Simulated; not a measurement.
# The valence band of H6C2SO2 as photoemission sees it, part 2 of 2

What would valence photoemission of H6C2SO2 look like, and what sets its shape?

DFT, PBE, plane-wave PAW, default files, scalar-relativistic (the session's first sound run).

So far. Step 2 (Self-consistent run, DOS and bands): At this level the gap is 6.38 eV on the path. Step 3 (With PBEsol): At this level the gap is 6.26 eV on the path.

## 4. With RPBE

This step: DFT, RPBE, plane-wave PAW, default files, scalar-relativistic.

The run is repeated with RPBE on the same cell, to see how much the levels hang on the functional.

File input.yaml:

```yaml
crystal:
  lattice:
    - [3.564495, -3.96597, 0.0]
    - [3.564495, 3.96597, 0.0]
    - [0.0, 0.0, 7.17658]
  atoms:
    - { symbol: S, position: [0.1443, 0.8557, 0.75] }
    - { symbol: S, position: [0.8557, 0.1443, 0.25] }
    - { symbol: O, position: [0.77852, 0.8771, 0.25] }
    - { symbol: O, position: [0.22148, 0.1229, 0.75] }
    - { symbol: O, position: [0.8771, 0.77852, 0.75] }
    - { symbol: O, position: [0.1229, 0.22148, 0.25] }
    - { symbol: C, position: [0.71864, 0.28136, 0.05721] }
    - { symbol: C, position: [0.28136, 0.71864, 0.55721] }
    - { symbol: C, position: [0.28136, 0.71864, 0.94279] }
    - { symbol: C, position: [0.71864, 0.28136, 0.44279] }
    - { symbol: H, position: [0.48639, 0.76513, 0.93668] }
    - { symbol: H, position: [0.51361, 0.23487, 0.43668] }
    - { symbol: H, position: [0.76513, 0.48639, 0.06332] }
    - { symbol: H, position: [0.23487, 0.51361, 0.56332] }
    - { symbol: H, position: [0.51361, 0.23487, 0.06332] }
    - { symbol: H, position: [0.48639, 0.76513, 0.56332] }
    - { symbol: H, position: [0.23487, 0.51361, 0.93668] }
    - { symbol: H, position: [0.76513, 0.48639, 0.43668] }
    - { symbol: H, position: [0.79577, 0.20423, 0.93325] }
    - { symbol: H, position: [0.20423, 0.79577, 0.43325] }
    - { symbol: H, position: [0.20423, 0.79577, 0.06675] }
    - { symbol: H, position: [0.79577, 0.20423, 0.56675] }
kpoints:
  mp_grid: { grid: [4, 4, 4] }
  band_path:
    path:
      - [[0.0, 0.0, 0.0], [-0.5, 0.5, 0.0], [-0.451947, 0.548053, 0.0]]
      - [[0.451947, 0.451947, 0.0], [0.0, 0.0, 0.0], [0.0, 0.0, 0.5], [0.451947, 0.451947, 0.5]]
      - [[-0.451947, 0.548053, 0.5], [-0.5, 0.5, 0.5], [-0.5, 0.5, 0.0]]
      - [[0.0, 0.0, 0.0], [0.0, 0.5, 0.0], [0.0, 0.5, 0.5]]
    npoints: 6
scf:
  occupations: { method: fermi_dirac, width: 0.02 }
  n_extra_bands: 40
hamiltonian:
  xc: rpbe
  pseudopotentials: { kind: paw }
output:
  forces: true
  stress: true
  dos:
    projected:
      site_lists:
        S1: [0, 1]
        O3: [2, 3, 4, 5]
        C7: [6, 7, 8, 9]
        H11: [10, 11, 12, 13, 14, 15, 16, 17]
        H19: [18, 19, 20, 21]
    de: 0.05
    e_range: [-30, 12]
    nscf_kmesh: { grid: [8, 8, 6] }
  fatbands: true
```

The run is started by

```sh
$ dft run input.yaml --threads 2 --pin off --max-ram 4096MiB --backend cpu --events-out ev --progress --plain --runs-dir out
```

The job ended after 54 s (2 threads of Arm Neoverse V2, shared host; peak memory 0.81 GiB).

Numbers from this step:

| Property | Result |
| --- | --- |
| free energy | -5288.4911 eV |
| Fermi energy | 3.373 eV |
| pressure | 6.860 GPa |
| gap on the k-mesh | 6.584 eV |
| share of occupied states in no projected shell | 0.019 of the occupied states in the window |
| gap on the path | 6.584 eV |
| least direct gap on the path | 6.584 eV |

The electronic bands at the labelled points (eV, zero at the valence-band maximum; v1 is the highest filled band, c1 the lowest empty one):

```
     point     v4     v3     v2     v1
         Γ  -0.84  -0.70  -0.35   0.00
   halfway  -0.62  -0.46  -0.35  -0.10
         Y  -0.54  -0.34  -0.20  -0.15
   halfway  -0.54  -0.35  -0.21  -0.15
        C0  -0.54  -0.35  -0.21  -0.15
jump to Σ0  -0.54  -0.35  -0.21  -0.15
   halfway  -0.55  -0.53  -0.46  -0.07
         Γ  -0.84  -0.70  -0.35   0.00
   halfway  -0.78  -0.61  -0.39  -0.16
         Z  -0.50  -0.50  -0.49  -0.49
   halfway  -0.54  -0.54  -0.29  -0.29
        A0  -0.40  -0.40  -0.19  -0.19
jump to E0  -0.40  -0.40  -0.19  -0.19
   halfway  -0.39  -0.39  -0.19  -0.19
         T  -0.39  -0.39  -0.19  -0.19
   halfway  -0.47  -0.35  -0.20  -0.17
         Y  -0.54  -0.34  -0.20  -0.15
 jump to Γ  -0.84  -0.70  -0.35   0.00
   halfway  -0.63  -0.60  -0.39  -0.05
         S  -0.51  -0.49  -0.28  -0.17
   halfway  -0.52  -0.51  -0.26  -0.18
         R  -0.52  -0.52  -0.22  -0.22
```

Of the projections kept (S s, S p, O s, O p, C s, C p, H s, not projected), the largest for each band there; the rest of the weight can lie on other orbitals:

```
point        v4        v3        v2        v1
    Γ  O p 0.91  O p 0.91  O p 0.89  O p 0.59
    Y  O p 0.92  O p 0.93  O p 0.60  O p 0.60
   C0  O p 0.92  O p 0.93  O p 0.60  O p 0.60
   Σ0  O p 0.92  O p 0.93  O p 0.60  O p 0.60
    Γ  O p 0.91  O p 0.91  O p 0.89  O p 0.59
    Z  O p 0.59  O p 0.59  O p 0.90  O p 0.90
```

The DOS has structure finer than the step of the table below, so its rows give means over 2 eV, whole bins alone (the curve runs from -22.8 to 15.3 eV). Peaks (eV: height): total -21.3: 40, -18.4: 39.9, -13.0: 20.6, -0.5: 22.8; O 2p -5.2: 5.13, -1.5: 15.4, -0.9: 11.4, -0.5: 19.5; C 2p -5.5: 4.88, -5.2: 5.25, -3.8: 5.84, -3.0: 9.16; H 1s -13.0: 3.79, -11.4: 6.03, -3.0: 5.40, 9.9: 4.24; S 3p -18.4: 9.93, -13.0: 3.68, -11.4: 3.44, -5.5: 4.45.

The DOS by E, zero at the valence-band maximum; means over each step; 7 of 8 lines; values in states/eV/cell:

```
E (eV)  total     O 2p     C 2p     H 1s    S 3p    C 2s     O 2s
   -20      0        0        0        0       0       0        0
   -18   2.00   0.0987  0.00444  0.00367   0.498  2.9e-5     1.37
   -16      0        0        0        0       0       0        0
   -14  0.780  0.00724   0.0284    0.143   0.140   0.282    0.103
   -12   3.22   0.0332   0.0576    0.802   0.556    1.45    0.167
   -10      0        0        0        0       0       0        0
    -8   2.00    0.285    0.339    0.427  0.0341   0.266    0.337
    -6   4.72     1.22     1.34    0.644    1.04  0.0975    0.299
    -4   8.13     1.62     3.65     2.04   0.329  0.0168    0.315
    -2   4.00     2.48    0.886    0.407  0.0314  0.0179   0.0275
     0   5.14     4.03    0.693    0.151  0.0474  0.0535  0.00228
     2      0        0        0        0       0       0        0
     4      0        0        0        0       0       0        0
     6  0.437   0.0373   0.0565   0.0814   0.121  0.0189   0.0172
     8   7.57    0.841     1.17     1.28    1.63   0.406    0.206
    10   7.18    0.370     1.11     2.04   0.562   0.452   0.0273
    12   6.43    0.137    0.906     1.70   0.182   0.204   0.0169
    14   5.07    0.134    0.291    0.538   0.134   0.137   0.0193
```

Maxima picked by a test of local sharpness, so broad peaks and shoulders can be missing; peaks within 0.45 eV of a curve's cut are left out. Valence peaks, by row, the first 40 of 41 rows:

```
photon energy (eV)  binding energy (eV)  height (% of the maximum within 13 eV)  main shell  its share (%)
                60                21.29                                   9.826        O 2s          55.33
                60                18.44                                   10.94        O 2s          78.45
                60                12.99                                   11.19        C 2s           51.9
                60                11.44                                   11.53        C 2s          72.48
                60                7.744                                   16.27        O 2p          33.57
                60                5.244                                   47.38        O 2p           56.8
                60                3.144                                   43.43        C 2p           46.7
                60                1.444                                    72.8        O 2p          92.16
                60               0.8941                                   70.74        O 2p          95.91
                60               0.4941                                     100        O 2p          94.22
               150                21.29                                   26.24        O 2s          68.12
               150                18.44                                   34.02        O 2s          82.93
               150                12.99                                   26.19        C 2s          44.26
               150                11.44                                   23.26        C 2s          71.76
               150                7.744                                   28.37        O 2s          38.94
               150                5.244                                   64.15        O 2p          42.06
               150                3.794                                   33.87        O 2p           48.7
               150                3.144                                    37.7        O 2p          46.38
               150                1.444                                   72.04        O 2p          93.38
               150               0.8941                                   70.51        O 2p          96.47
               150               0.4941                                     100        O 2p          94.46
              1487                21.29                                   124.3        O 2s           59.4
              1487                18.44                                   127.6        O 2s          91.32
              1487                12.99                                   86.15        O 2s          35.54
              1487                11.44                                   54.79        C 2s          74.18
              1487                7.744                                     100        O 2s          45.63
              1487                5.194                                    99.1        O 2s          60.32
              1487                3.844                                   29.18        O 2s          57.82
              1487                3.144                                   27.35        O 2s          53.61
              1487                1.444                                   25.89        O 2p          67.13
              1487               0.8941                                   21.03        O 2p          83.56
              1487               0.4941                                   31.63        O 2p          77.16
              5950                21.29                                   127.3        S 3s          52.56
              5950                18.44                                   99.48        O 2s             94
              5950                12.99                                   72.43        S 3s          36.92
              5950                11.44                                   35.16        C 2s          76.62
              5950                7.744                                     100        S 3s           54.4
              5950                5.144                                   60.93        O 2s          80.05
              5950                3.894                                   17.62        O 2s          77.11
              5950                1.444                                   11.02        S 3s           48.1
```

Spectra as before, but with a recipe of its own (widths, and in some runs the light), which changes peak heights and what is resolved: Gaussian 0.1 eV, Lorentzian 0.2 eV plus 0.05 times the binding energy, linear light, analyser at 10°, Fermi edge at 20 K; some photon energies differ too.

Side by side:

```
                         quantity  this run  base run  difference
             gap on the path (eV)    6.5843    6.3785       0.206
least direct gap on the path (eV)    6.5843    6.3785       0.206
           gap on the k-mesh (eV)    6.5843    6.3785       0.206
```

One result that differs is the gap on the path, 6.58 eV against 6.38 eV.

At this level the gap is 6.58 eV on the path.

## 5. Another try

In this try the input is made faulty on purpose, to show what that does.

This step: DFT, PBE, plane-wave PAW, default files, scalar-relativistic; changed: crystal.atoms[0].spin = 2.0, scf.max_iter = 100.

input.yaml, as its differences from that of step 4:

```diff
@@ -6,3 +6,3 @@
   atoms:
-    - { symbol: S, position: [0.1443, 0.8557, 0.75] }
+    - { symbol: S, position: [0.1443, 0.8557, 0.75], spin: 2.0 }
     - { symbol: S, position: [0.8557, 0.1443, 0.25] }
@@ -30,9 +30,2 @@
   mp_grid: { grid: [4, 4, 4] }
-  band_path:
-    path:
-      - [[0.0, 0.0, 0.0], [-0.5, 0.5, 0.0], [-0.451947, 0.548053, 0.0]]
-      - [[0.451947, 0.451947, 0.0], [0.0, 0.0, 0.0], [0.0, 0.0, 0.5], [0.451947, 0.451947, 0.5]]
-      - [[-0.451947, 0.548053, 0.5], [-0.5, 0.5, 0.5], [-0.5, 0.5, 0.0]]
-      - [[0.0, 0.0, 0.0], [0.0, 0.5, 0.0], [0.0, 0.5, 0.5]]
-    npoints: 6
 scf:
@@ -40,4 +33,5 @@
   n_extra_bands: 40
+  max_iter: 100
 hamiltonian:
-  xc: rpbe
+  xc: pbe
   pseudopotentials: { kind: paw }
@@ -57,2 +51 @@
     nscf_kmesh: { grid: [8, 8, 6] }
-  fatbands: true
```

Wall time 0.02 s (2 threads); peak memory 0.031 GiB.

The input was rejected at the start.

The program's message: “Error: inconsistent input (magnetization.spin_polarized): false but per-atom `spin:`, `per_species`, `initial_magnetization`, `magnetic_field`, or `spin_locking` is set”

The change that led to it: crystal.atoms[0].spin = 2.0.

## 6. Results

```yaml
least_gap_on_the_mesh_and_the_path: 6.38 eV
strongest_listed_peak_within_13_ev_of_the_zero_at_1486p7_ev: 5.2 eV binding, mostly O 2s
pbe_53_s_on_2_threads: gap 6.38 eV, highest Al Kα peak within 13 eV at 5.2 eV (O 2s)
pbesol_55_s_on_2_threads: gap 6.26 eV, highest Al Kα peak within 13 eV at 5.2 eV (O 2s)
rpbe_54_s_on_2_threads: gap 6.58 eV, highest Al Kα peak within 13 eV at 7.7 eV (O 2s)
```

In words: H6C2SO2 is an insulator or semiconductor at the base level (gap 6.38 eV), and its valence spectrum changes with photon energy as the shells' cross sections do. At 1486.7 eV the valence spectrum has its highest listed peaks within 13 eV at 0.4 eV (O 2p), 5.2 eV (O 2s), 7.7 eV (mixed, O 2s leading), 11.4 eV (C 2s) and 12.9 eV (mixed, O 2s leading). The shell named is the one with most of the intensity, cross sections included, not always the one with most states there. In the main run, from 1486.7 eV towards hard X-rays the S 3s share grows by 17 points, as its cross section falls more slowly with photon energy than those of the shells it gains on. With PBEsol, the gap on the path moves from 6.38 to 6.26 eV. With RPBE, the gap on the path moves from 6.38 to 6.58 eV. At 60 eV the area is led by O 2p (60 %), at 9251.7 eV by O 2s (53 %), since cross sections fall faster with photon energy for shells of higher angular momentum. These are Kohn–Sham levels; self-energy shifts and satellites are missing. Each run has its own recipe for the spectra (widths, photon energies, in some runs the light), so peak heights and places can differ between runs for that reason too. Semilocal Kohn–Sham gaps are too small as a rule.

[Logs are printed without paths, hosts, clocks, repeated set-up lines and the standing remarks that a program may print on its own settings, such as how far it seeks lower states.]

[Hosts, paths, dates, database ids (printed as entryN), source tags and the programs' standing remarks are cut or masked in the printed files.]

[Maps of the electrostatic potential energy from the program leave out the sawtooth potential of an applied field or a dipole correction, so their vacuum need not be flat; work functions include it.]

[Peak lists hold at most the 14 tallest peaks of each spectrum; further lines can be left out.]
